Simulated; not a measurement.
**The antisite P_B in BP (F-43m) at charge +1**

Wanted: the geometry of P_B at charge +1 in BP (F-43m), and the states that it brings. We take a cell of 54 host atoms with 1 B taken out and 1 P put in.

Program: an electronic-structure code. Level of theory: plane-wave PAW DFT, r2SCAN; relaxation and single points of a defect supercell at fixed charge in a uniform background. Results are calculated unless marked as measured.

## (1) The structure

The cell holds 54 atoms: 26 B and 28 P. Cell: a = 9.623 Å, b = 9.623 Å, c = 9.623 Å, α = 60.0°, β = 60.0°, γ = 60.0°. It derives from BP (space group F-43m). Nearest the centre at fractional (0.667, 0.333, 0.667): P47 at 0.00 Å, P22 at 1.96 Å, P40 at 1.96 Å, P24 at 1.96 Å, P28 at 1.96 Å, B41 at 3.21 Å, B35 at 3.21 Å, B29 at 3.21 Å. The cell carries charge +1.

Coordinates:

```xyz
54
Lattice="0.0000 6.8046 6.8046 6.8046 0.0000 6.8046 6.8046 6.8046 0.0000" Properties=species:S:1:pos:R:3 pbc="T T T"
B     0.0000    0.0000    0.0000
P     3.4023    3.4023    3.4023
B     2.2682    2.2682    0.0000
P     5.6705    5.6705    3.4023
B     4.5364    4.5364    0.0000
P     7.9386    7.9386    3.4023
B     2.2682    0.0000    2.2682
P     5.6705    3.4023    5.6705
B     4.5364    2.2682    2.2682
P     7.9386    5.6705    5.6705
B     6.8046    4.5364    2.2682
P    10.2068    7.9386    5.6705
B     4.5364    0.0000    4.5364
P     7.9386    3.4023    7.9386
B     6.8046    2.2682    4.5364
P    10.2068    5.6705    7.9386
B     9.0727    4.5364    4.5364
P    12.4750    7.9386    7.9386
B     0.0000    2.2682    2.2682
P     3.4023    5.6705    5.6705
B     2.2682    4.5364    2.2682
P     5.6705    7.9386    5.6705
B     4.5364    6.8046    2.2682
P     7.9386   10.2068    5.6705
B     2.2682    2.2682    4.5364
P     5.6705    5.6705    7.9386
B     4.5364    4.5364    4.5364
P     7.9386    7.9386    7.9386
B     6.8046    6.8046    4.5364
P    10.2068   10.2068    7.9386
B     4.5364    2.2682    6.8046
P     7.9386    5.6705   10.2068
B     6.8046    4.5364    6.8046
P    10.2068    7.9386   10.2068
B     9.0727    6.8046    6.8046
P    12.4750   10.2068   10.2068
B     0.0000    4.5364    4.5364
P     3.4023    7.9386    7.9386
B     2.2682    6.8046    4.5364
P     5.6705   10.2068    7.9386
B     4.5364    9.0727    4.5364
P     7.9386   12.4750    7.9386
B     2.2682    4.5364    6.8046
P     5.6705    7.9386   10.2068
B     4.5364    6.8046    6.8046
P     7.9386   10.2068   10.2068
P     6.8046    9.0727    6.8046
P    10.2068   12.4750   10.2068
B     4.5364    4.5364    9.0727
P     7.9386    7.9386   12.4750
B     6.8046    6.8046    9.0727
P    10.2068   10.2068   12.4750
B     9.0727    9.0727    9.0727
P    12.4750   12.4750   12.4750
```

Screening for the image-charge correction: ε∞ = 9.31, ε0 = 9.42, computed on the host (DFPT, PBEsol, on the r2SCAN cell), and a cell off the functional's own equilibrium shifts the ionic part.

The cell's shortest repeat is 9.6 Å.

The total moment is held at 1 μB.

## (2) Relaxing the atoms, r2SCAN

Each atom starts 0.05 Å or so off its site in a random direction: a symmetric start keeps its symmetry, and would miss off-centre moves and Jahn–Teller distortions. Forces are taken on a 2×2×2 shifted mesh. The cell holds 1 electron fewer than the neutral one, with a uniform background that keeps it neutral on the whole. The electron count is odd, so at least one spin is unpaired; this run locks the moment at 1 μB.

qp1_M1.relax/input.yaml

```yaml
crystal:
  lattice:
    - [0.0, 2.26818541, 2.26818541]
    - [2.26818541, 0.0, 2.26818541]
    - [2.26818541, 2.26818541, 0.0]
  atoms:
    - { symbol: B, position: [0.0, 0.0, 0.0] }
    - { symbol: P, position: [0.75, 0.75, 0.75] }
  supercell: [3, 3, 3]
  defects: [{ substitution: { at: 46, symbol: P } }]
total_charge: 1
basis:
  ecutwfc: 500
  xc_grid: 2
hamiltonian:
  xc: r2scan
  pseudopotentials: { kind: paw, paw: { folder: soft_1 } }
kpoints:
  mp_grid: { grid: [2, 2, 2], shift: [0.5, 0.5, 0.5] }
magnetization:
  spin_polarized: true
  initial_magnetization: 1
  spin_locking: { lock_magnetization: hard }
scf:
  occupations: { method: fixed }
  max_iter: 100
output:
  forces: true
  charged_corrections: { epsilon: 9.31, static_epsilon: 9.42 }
relax:
  f_tol: 0.02
  max_steps: 80
  random_displacement: { amplitude: 0.05, seed: 5103 }
checkpoint:
  write: "../qp1_M1.relax.run"
  compress: false
  write_wavefunctions: true
  write_every: 100000
```

Run with:

```bash
dft run input.yaml --threads 4 --pin off --max-ram 7536MiB --backend cpu --events-out ev --progress --plain --runs-dir out
```

Numbers of over 12 decimals in the logs are rounded to 6 here.

What it wrote:

```text
[... repeated set-up lines and file paths are left out, and long positions are rounded to six places ...]
Warning: This run holds its total moment fixed (magnetization.spin_locking.lock_magnetization: hard) and mixes its density by anderson or broyden (scf.mixing.algorithm, typed or taken by auto). [...]
Engine: dft, aarch64-unknown-linux-gnu
Pseudopotentials: kind: paw
Pseudopotential: B, paw, valence charge 3, recommended cutoff 500 eV (meta_gga), soft_1/B.paw
Pseudopotential: P, paw, valence charge 5, recommended cutoff 500 eV (meta_gga), soft_1/P.paw
Functional definition: r2SCAN
  parameter k0 = 0.174
  parameter k1 = 0.065
  parameter a1 = 4.9479
  exchange = r2scan_x(k0 = k0, k1 = k1, a1 = a1)
  correlation = r2scan_c
Crystal: 54 atoms, lattice volume = 630.129 Å³
Basis set: ecut = 500 eV, 16049 PW (Γ), exchange–correlation on 144×144×144 points (8 copies of the dense FFT grid, shifted against one another)
Bands: 163, of which v1, the nominal top of the filled ones, is band 109 counted from 1 (108 counted from 0)
Symmetry: 1 space group operations
k-points: 4 of 8 (time reversal used)
Non-local potential: B, projectors of the file, l = 0: 2, l = 1: 2, l = 2: 1
Non-local potential: P, projectors of the file, l = 0: 2, l = 1: 2, l = 2: 1
PAW form: soft (Blöchl's): semilocal exchange-correlation on the pseudo side does not see the compensation charge
PAW frozen core: B, regenerated for the run's functional (the file was generated under x = pbe(κ = 0.804, μ = 0.219515), c = pbe(β = 0.066725))
PAW frozen core: P, regenerated for the run's functional (the file was generated under x = pbe(κ = 0.804, μ = 0.219515), c = pbe(β = 0.066725))
PAW one-centre angular grid: B, 302 points (default); XC on 223 of its mesh's 2233 points in the sphere
PAW one-centre angular grid: P, 302 points (default); XC on 160 Gauss nodes
Initial density: superposition of atomic densities (chi_scale 0.1, normalization cell)
Starting moments: Σ|m| = 1 μB on 54 of 54 sites
Initial wavefunctions: pseudopotential atomic-orbital guess
Functional: x = r2scan, c = r2scan; τ floored in thin density (d = 2e-4 eV/Å³)
SCF iter   1: F=—  HF=-25367.089256 eV  |F-HF|=—  |Δ(HF+E_count)|=         —  Δρ=4.31e-2 (↑4.25e-2 ↓4.31e-2)  dr2=5.19e1  dr2_τ=1.39e0  dr2_m=3.70e-3  M=1.000 μB ∫|m|=1.000 μB  β_m=1.20  ethr=3.10e-3  ⟨swp⟩=7.1  Hψ=5003  notcnv=0  defer=406
preconditioner: auto → Resta (q_TF=auto, 2.284 Å⁻¹)  ε∞=4.5  [insulator: Δε(μ)=0.033 eV  Ē_g=11.711 eV  n_scr=136 (ndim 8)  ℏωp=21.8 eV  f_vac=0.000  ε∞_Penn≈4.5]
spin=Collinear: Resta preconditioning applied to the charge; magnetization (m = ρ↑ − ρ↓) channel mixes plain (no charge-response kernel on spin).
SCF iter   2: F=—  HF=-25360.060566 eV  |F-HF|=—  |Δ(HF+E_count)|=    7.03e0  Δρ=2.97e-2 (↑2.96e-2 ↓2.97e-2)  dr2=2.28e1  dr2_τ=5.16e-2  dr2_m=7.44e-4  M=1.000 μB ∫|m|=1.010 μB  β_m=1.20  ethr=3.10e-3  ⟨swp⟩=3.4  Hψ=2132  notcnv=0  defer=416  κ⁻¹=1.0e0(r=1)
SCF iter   3: F=—  HF=-25356.787350 eV  |F-HF|=—  |Δ(HF+E_count)|=    3.27e0  Δρ=1.08e-2 (↑1.08e-2 ↓1.08e-2)  dr2=2.72e0  dr2_τ=1.07e-2  dr2_m=1.49e-4  M=1.000 μB ∫|m|=1.051 μB  β_m=1.20  ethr=3.10e-3  ⟨swp⟩=4.1  Hψ=1887  notcnv=0  defer=415  κ⁻¹=5.8e-2(r=2)
SCF iter   4: F=—  HF=-25356.663284 eV  |F-HF|=—  |Δ(HF+E_count)|=   1.24e-1  Δρ=5.36e-3 (↑5.33e-3 ↓5.36e-3)  dr2=8.02e-1  dr2_τ=2.15e-3  dr2_m=6.15e-5  M=1.000 μB ∫|m|=1.057 μB  β_m=1.20  ethr=1.25e-3  ⟨swp⟩=2.1  Hψ=1471  notcnv=0  defer=414  κ⁻¹=8.0e-3(r=3)
SCF iter   5: F=—  HF=-25356.628778 eV  |F-HF|=—  |Δ(HF+E_count)|=   3.45e-2  Δρ=1.10e-3 (↑1.10e-3 ↓1.10e-3)  dr2=3.74e-2  dr2_τ=6.67e-4  dr2_m=7.82e-5  M=1.000 μB ∫|m|=1.047 μB  β_m=1.20  ethr=3.69e-4  ⟨swp⟩=4.0  Hψ=1627  notcnv=0  defer=420  κ⁻¹=1.4e-4(r=4)
SCF iter   6: F=—  HF=-25356.628758 eV  |F-HF|=—  |Δ(HF+E_count)|=   1.96e-5  Δρ=8.66e-4 (↑8.65e-4 ↓8.66e-4)  dr2=1.52e-2  dr2_τ=1.92e-4  dr2_m=2.75e-6  M=1.000 μB ∫|m|=1.047 μB  β_m=1.20  ethr=1.72e-5  ⟨swp⟩=4.0  Hψ=1477  notcnv=0  defer=420  κ⁻¹=1.4e-4(r=5)
SCF iter   7: F=—  HF=-25356.634121 eV  |F-HF|=—  |Δ(HF+E_count)|=   5.36e-3  Δρ=3.12e-4 (↑3.12e-4 ↓3.03e-4)  dr2=1.70e-3  dr2_τ=3.98e-5  dr2_m=3.67e-6  M=1.000 μB ∫|m|=1.048 μB  β_m=1.20  ethr=6.99e-6  ⟨swp⟩=4.0  Hψ=1808  notcnv=0  defer=420  κ⁻¹=9.9e-6(r=6)
SCF iter   8: F=—  HF=-25356.634084 eV  |F-HF|=—  |Δ(HF+E_count)|=   3.68e-5  Δρ=2.32e-4 (↑2.32e-4 ↓2.31e-4)  dr2=7.41e-4  dr2_τ=1.05e-5  dr2_m=2.75e-7  M=1.000 μB ∫|m|=1.048 μB  β_m=1.20  ethr=7.82e-7  ⟨swp⟩=2.6  Hψ=1974  notcnv=0  defer=420  κ⁻¹=8.6e-6(r=7)
SCF iter   9: F=—  HF=-25356.634599 eV  |F-HF|=—  |Δ(HF+E_count)|=   5.14e-4  Δρ=2.46e-5 (↑2.46e-5 ↓2.44e-5)  dr2=1.29e-5  dr2_τ=2.60e-7  dr2_m=1.93e-7  M=1.000 μB ∫|m|=1.048 μB  β_m=1.20  ethr=3.42e-7  ⟨swp⟩=2.5  Hψ=1940  notcnv=0  defer=420  κ⁻¹=4.3e-7(r=8)
SCF iter  10: F=-25356.634595 eV  HF=-25356.634600 eV  |F-HF|=4.69e-6  |Δ(HF+E_count)|=   1.51e-6  Δρ=1.25e-5 (↑1.18e-5 ↓1.25e-5)  dr2=3.44e-6  dr2_τ=1.88e-7  dr2_m=1.91e-8  M=1.000 μB ∫|m|=1.048 μB  ethr=4.61e-9  ⟨swp⟩=4.9  Hψ=3711  notcnv=0
SCF 1 converged in 10 iterations: F = -25356.634595 eV  dr2 = 3.44e-6
  greatest PAW one-centre occupation: 0.787 electrons in one spin orbital (limit 2), on the P atom at site 46 (counted from 0), in its partial waves of l = 0
relax step   1: F+E_penalty+E_count = -25356.63459537 eV  Δ(F+E_penalty+E_count) = +0.000e0 eV  max|allowed force component| = 4.019e0 eV/Å  Δτ_max = 0.0000 Å  (10 SCF iters, dr2 threshold 1.00e-5 eV, accepted)
[... the SCF cycles and remarks between the steps are left out from here to the last step ...]
relax step   2: F+E_penalty+E_count = -25359.65725631 eV  Δ(F+E_penalty+E_count) = -3.023e0 eV  max|allowed force component| = 1.187e0 eV/Å  Δτ_max = 0.1954 Å  (8 SCF iters, dr2 threshold 1.00e-4 eV, accepted)
relax step   3: F+E_penalty+E_count = -25360.02928364 eV  Δ(F+E_penalty+E_count) = -3.720e-1 eV  max|allowed force component| = 3.431e-1 eV/Å  Δτ_max = 0.0563 Å  (6 SCF iters, dr2 threshold 8.80e-5 eV, accepted)
relax step   4: F+E_penalty+E_count = -25360.02506367 eV  Δ(F+E_penalty+E_count) = +4.220e-3 eV  max|allowed force component| = 2.869e-1 eV/Å  Δτ_max = 0.0694 Å  (7 SCF iters, dr2 threshold 9.84e-6 eV, rejected (line search))
relax step   5: F+E_penalty+E_count = -25360.03926716 eV  Δ(F+E_penalty+E_count) = -9.984e-3 eV  max|allowed force component| = 2.265e-2 eV/Å  Δτ_max = 0.0342 Å  (10 SCF iters, accepted)
SCF iter   1: F=—  HF=-25360.039314 eV  |F-HF|=—  |Δ(HF+E_count)|=         —  Δρ=2.57e-5 (↑2.54e-5 ↓2.57e-5)  dr2=1.59e-5  dr2_τ=1.69e-6  dr2_m=5.44e-8  M=1.000 μB ∫|m|=1.049 μB  β_m=1.20  ethr=2.66e-8  ⟨swp⟩=5.5  Hψ=3160  notcnv=0  defer=419
SCF iter   2: F=—  HF=-25360.039319 eV  |F-HF|=—  |Δ(HF+E_count)|=   4.58e-6  Δρ=1.84e-5 (↑1.84e-5 ↓1.84e-5)  dr2=7.32e-6  dr2_τ=1.19e-8  dr2_m=2.52e-9  M=1.000 μB ∫|m|=1.049 μB  β_m=1.20  ethr=7.34e-9  ⟨swp⟩=1.6  Hψ=1587  notcnv=0  defer=419  κ⁻¹=1.0e0(r=1)
SCF iter   3: F=—  HF=-25360.039318 eV  |F-HF|=—  |Δ(HF+E_count)|=   8.08e-7  Δρ=8.52e-6 (↑8.52e-6 ↓8.52e-6)  dr2=1.28e-6  dr2_τ=2.84e-9  dr2_m=7.50e-10  M=1.000 μB ∫|m|=1.049 μB  β_m=1.20  ethr=3.37e-9  ⟨swp⟩=2.8  Hψ=1634  notcnv=0  defer=419  κ⁻¹=1.7e-1(r=2)
SCF iter   4: F=—  HF=-25360.039318 eV  |F-HF|=—  |Δ(HF+E_count)|=  6.69e-10  Δρ=3.13e-6 (↑3.13e-6 ↓3.12e-6)  dr2=2.27e-7  dr2_τ=4.51e-10  dr2_m=3.57e-10  M=1.000 μB ∫|m|=1.049 μB  β_m=1.20  ethr=5.90e-10  ⟨swp⟩=2.8  Hψ=1832  notcnv=0  defer=419  κ⁻¹=8.3e-3(r=3)
SCF iter   5: F=—  HF=-25360.039318 eV  |F-HF|=—  |Δ(HF+E_count)|=   2.37e-8  Δρ=8.28e-7 (↑7.86e-7 ↓8.28e-7)  dr2=1.56e-8  dr2_τ=5.88e-11  dr2_m=3.14e-10  M=1.000 μB ∫|m|=1.049 μB  β_m=1.20  ethr=4.61e-11  ⟨swp⟩=4.5  Hψ=3670  notcnv=0  κ⁻¹=5.0e-4(r=4)
SCF iter   6: F=-25360.039318 eV  HF=-25360.039318 eV  |F-HF|=1.67e-10  |Δ(HF+E_count)|=   4.39e-9  Δρ=3.96e-7 (↑3.96e-7 ↓3.95e-7)  dr2=4.14e-9  dr2_τ=1.68e-11  dr2_m=3.79e-11  M=1.000 μB ∫|m|=1.049 μB  ethr=7.20e-12  ⟨swp⟩=3.5  Hψ=2968  notcnv=0
SCF 6 converged in 6 iterations: F = -25360.039318 eV  dr2 = 4.14e-9
relax step   6: F+E_penalty+E_count = -25360.03931779 eV  Δ(F+E_penalty+E_count) = -5.064e-5 eV  max|allowed force component| = 9.966e-3 eV/Å  Δτ_max = 0.0009 Å  (6 SCF iters, accepted)
NSCF: frozen V_eff on 4 k-points
the band table was solved once a step of the walk had ended and its energy, with any forces and stress, was formed, with the checks that follow a solve (7942 applications of the Hamiltonian). They found nothing against the state; [...]
iter 1 solved again at ethr=1.92e-12 eV; its pass at ethr=3.10e-3 eV (dr2=4.16e-9 eV) is discarded
SCF iter   1: F=—  HF=-25360.039318 eV  |F-HF|=—  |Δ(HF+E_count)|=         —  Δρ=3.96e-7 (↑3.96e-7 ↓3.96e-7)  dr2=4.15e-9  dr2_τ=1.68e-11  dr2_m=3.87e-11  M=1.000 μB ∫|m|=1.049 μB  β_m=1.20  ethr=1.92e-12  ⟨swp⟩=2.1  Hψ=4471  notcnv=0
SCF iter   2: F=-25360.039318 eV  HF=-25360.039318 eV  |F-HF|=1.53e-10  |Δ(HF+E_count)|=  2.22e-10  Δρ=2.94e-7 (↑2.89e-7 ↓2.94e-7)  dr2=2.23e-9  dr2_τ=7.01e-12  dr2_m=2.24e-12  M=1.000 μB ∫|m|=1.049 μB  ethr=1.91e-12  ⟨swp⟩=2.0  Hψ=2083  notcnv=0
SCF 7 converged in 2 iterations: F = -25360.039318 eV  dr2 = 2.23e-9
NSCF: frozen V_eff on 4 k-points
the band table was solved once a step of the walk had ended and its energy, with any forces and stress, was formed, with the checks that follow a solve (4933 applications of the Hamiltonian). They found nothing against the state; [...]
SCF converged after 2 iterations
Stability not checked: this state was not tested for a lower state beside it, because the mixer in use, unlike msr1, does not test its closes by its own steps (another_mixer; see scf.mixing.algorithm and scf.lower_state_search)
Magnetization: 1.0000 μB (109.0000 up, 108.0000 down)
Absolute magnetization: 1.0521 μB (∫|ρ↑−ρ↓|, with the PAW one-centre terms)
Spin contamination: 0.0018 ħ² per cell (⟨S²⟩ above its minimum at these occupations)
Per-site moments (μB) at R_I (Å): [(0.00280201, 0.808342), (0.00703339, 0.804696), (0.00235631, 0.808296), [... 51 left out ...]
Free energy (F): -25360.039318 eV
Harris-Foulkes:  -25360.039318 eV  (|F-HF|=1.53e-10)
Internal energy: -25360.039318 eV  (E = F + TS)
E sigma→0 (E₀):  -25360.039318 eV
Fermi energy:    10.704526 (↑ 10.704526, ↓ 9.113415) eV
--- Per-component energies (eV) ---
  E_band       = 537.922868
  E_kinetic    = 3278.587047
  E_local      = -1629.188011  (includes V_loc(G=0)·N_el)
  E_nonlocal   = 1071.138528
  E_hartree    = 462.524544
  E_xc         = -2772.648297
  E_vxc        = -2961.113700  (∫ρ·V_xc dr)
  E_paw        = -17917.963547  (= ΣΔE_a)
  E_vpaw       = -280.781770  (= ΣTr[D̂ρ^β])
  E_aug_tail   = 0.000007  (compensation charges beyond the density's cutoff)
  E_vtau       = 134.231681  (kinetic-family band-sum trace: ∫τ·v_τ [+ j·A + Jᵃ·Aᵃ] dr)
  E_ewald      = -7849.466508
  E_core_change = -3.023081  (= ΣΔE_core)
  E_smearing   = -0.000000  (= −TS)
  E_closure    = -0.000000  (closes the sum)
  E_deformation_potential = 16.417020  (in the stress; not in F)
  Σ components = -25360.039318   (vs F -25360.039318, Δ=0.00e0)
--- Forces (eV/Å), atoms counted from 1 ---
  atom   1  B     -0.00063867     0.00076210    -0.00034481
  atom   2  P     -0.00021301     0.00092895     0.00078218
  [... 19 atoms left out ...]
  atom  22  P      0.00479117     0.00858925     0.00264903
  [... 1 atom left out ...]
  atom  24  P     -0.00397617    -0.00240151     0.00034905
  atom  25  B      0.00056822     0.00003581    -0.00035328
  [... 2 atoms left out ...]
  atom  28  P      0.00411084    -0.00247632     0.00272096
  atom  29  B      0.00035211    -0.00098670    -0.00021760
  [... 5 atoms left out ...]
  atom  35  B     -0.00019135     0.00026853     0.00147395
  [... 4 atoms left out ...]
  atom  40  P     -0.00342608     0.00293866     0.00004951
  atom  41  B     -0.00078403    -0.00016534    -0.00079635
  [... 3 atoms left out ...]
  atom  45  B     -0.00039315    -0.00101208     0.00109390
  [... 1 atom left out ...]
  atom  47  P     -0.00307661    -0.00386034    -0.00997797
  [... 7 atoms left out ...]
  max |Σ_I F_I| component: 4.21e-3 eV/Å
--- Charged-cell corrections in eV (Makov–Payne, q = +1.000 e, ε = 9.420) ---
  F (periodic)     = -25360.039318  (uncorrected; the corrections below are reported, never added to it)
  E_corr1          = +0.257494  (monopole, q²α_M/2εL)
  F Makov-Payne    = -25359.781824  (F + E_corr1; no measured alignment; for a localised charge, not one spread in a band: unchecked)
  no potential alignment in this run, which stands beside a crystal: run the host's input off dft write-host-input, and read the two finished runs by dft place-levels (neither reads a slab, a wire or a sheet, whose cell leaves a vacuum)
--- Band table (eV; the first three rows and the last of 8) ---
  k-point 0 ↑: bands = ["-7.1698", "-6.1186", "-5.5571", "-5.2591", [... 155 left out ...] "15.6619", "15.7928", "15.7929", "16.7437"]
  k-point 1 ↑: bands = ["-6.9860", "-6.2859", "-5.9289", "-5.5344", [... 155 left out ...] "15.7164", "15.8025", "15.8497", "15.9180"]
  [... further k-points left out ...]
--- Relaxed structure (6 steps of the walk, 5 accepted, 0 SCFs on fresh bases) ---
  F+E_penalty+E_count = -25360.03931779 eV   max|allowed force component| = 9.966e-3 eV/Å
  atoms:
    - { symbol: B, position: [-0.000137, 0.000186, -0.000534] }
    - { symbol: P, position: [0.250043, 0.250270, 0.249649] }
    [... 19 atoms left out ...]
    - { symbol: P, position: [0.576099, 0.243790, 0.575685] }
    [... 1 atom left out ...]
    - { symbol: P, position: [0.573211, 0.240895, 0.942600] }
    - { symbol: B, position: [0.328688, 0.335027, 0.001404] }
    [... 2 atoms left out ...]
    - { symbol: P, position: [0.573245, 0.610592, 0.572829] }
    - { symbol: B, position: [0.329314, 0.335629, 0.667562] }
    [... 5 atoms left out ...]
    - { symbol: B, position: [0.328693, 0.669466, 0.666956] }
    [... 4 atoms left out ...]
    - { symbol: P, position: [0.942946, 0.240919, 0.572820] }
    - { symbol: B, position: [0.667962, -0.003009, 0.667559] }
    [... 3 atoms left out ...]
    - { symbol: B, position: [0.667963, 0.335627, 0.328916] }
    [... 1 atom left out ...]
    - { symbol: P, position: [0.667831, 0.335487, 0.667409] }
    [... 7 atoms left out ...]
```

Elapsed: 11 min, on 4 threads of Arm Neoverse N1, shared host; peak memory 3.5 GiB; 42 min of CPU time.

Step by step:

```
step  energy less that of the first step (eV)  largest force component (eV/Å)
   1                                   0.0000                          4.0191
   2                                  -3.0227                          1.1867
   3                                  -3.3947                          0.3431
   4                                  -3.3905                          0.2869
   5                                  -3.4047                          0.0226
   6                                  -3.4047                          0.0100
```

Relaxation step 4 was tried and not accepted.

The atoms that moved most (Å, from the sites as typed, ahead of the random displacement, the mean shift of all atoms taken out):

```
atom      dx      dy      dz  length
 P24   0.115   0.115  -0.133   0.210
 P40  -0.133   0.114   0.115   0.210
 P28   0.114  -0.133   0.114   0.209
 P22  -0.094  -0.094  -0.094   0.163
 P47   0.020   0.020   0.020   0.035
 B25   0.021  -0.015  -0.022   0.034
  B9  -0.022  -0.015   0.021   0.034
 B51  -0.015  -0.022   0.021   0.034
```

The largest force component ends at 0.0100 eV/Å, within the tolerance of 0.02 eV/Å. The energy fell by 3.40 eV, counted from the randomly displaced start.

Neighbours of P47 at the end:

```
atom  distance (Å)
 P22         2.162
 P28         2.162
 P40         2.162
 P24         2.163
 B11         3.206
 B53         3.206
 B43         3.206
  B5         3.239
  B9         3.239
 B51         3.239
 B37         3.239
 B35         3.239
 B25         3.239
 B41         3.256
 B45         3.256
 B29         3.256
```

[end of part 1 of 2]

[Logs are printed without paths, hosts, clocks, repeated set-up lines and the standing remarks that a program may print on its own settings, such as how far it seeks lower states.]

[Hosts, paths, dates, database ids (printed as entryN), source tags and the programs' standing remarks are cut or masked in the printed files.]

[A defect's name tells the site on which it was built; relaxed atoms can leave that site.]

[For some hosts the program warned that the k-mesh of the response run may be too coarse for force constants and the static dielectric constant; such warnings are not shown here.]
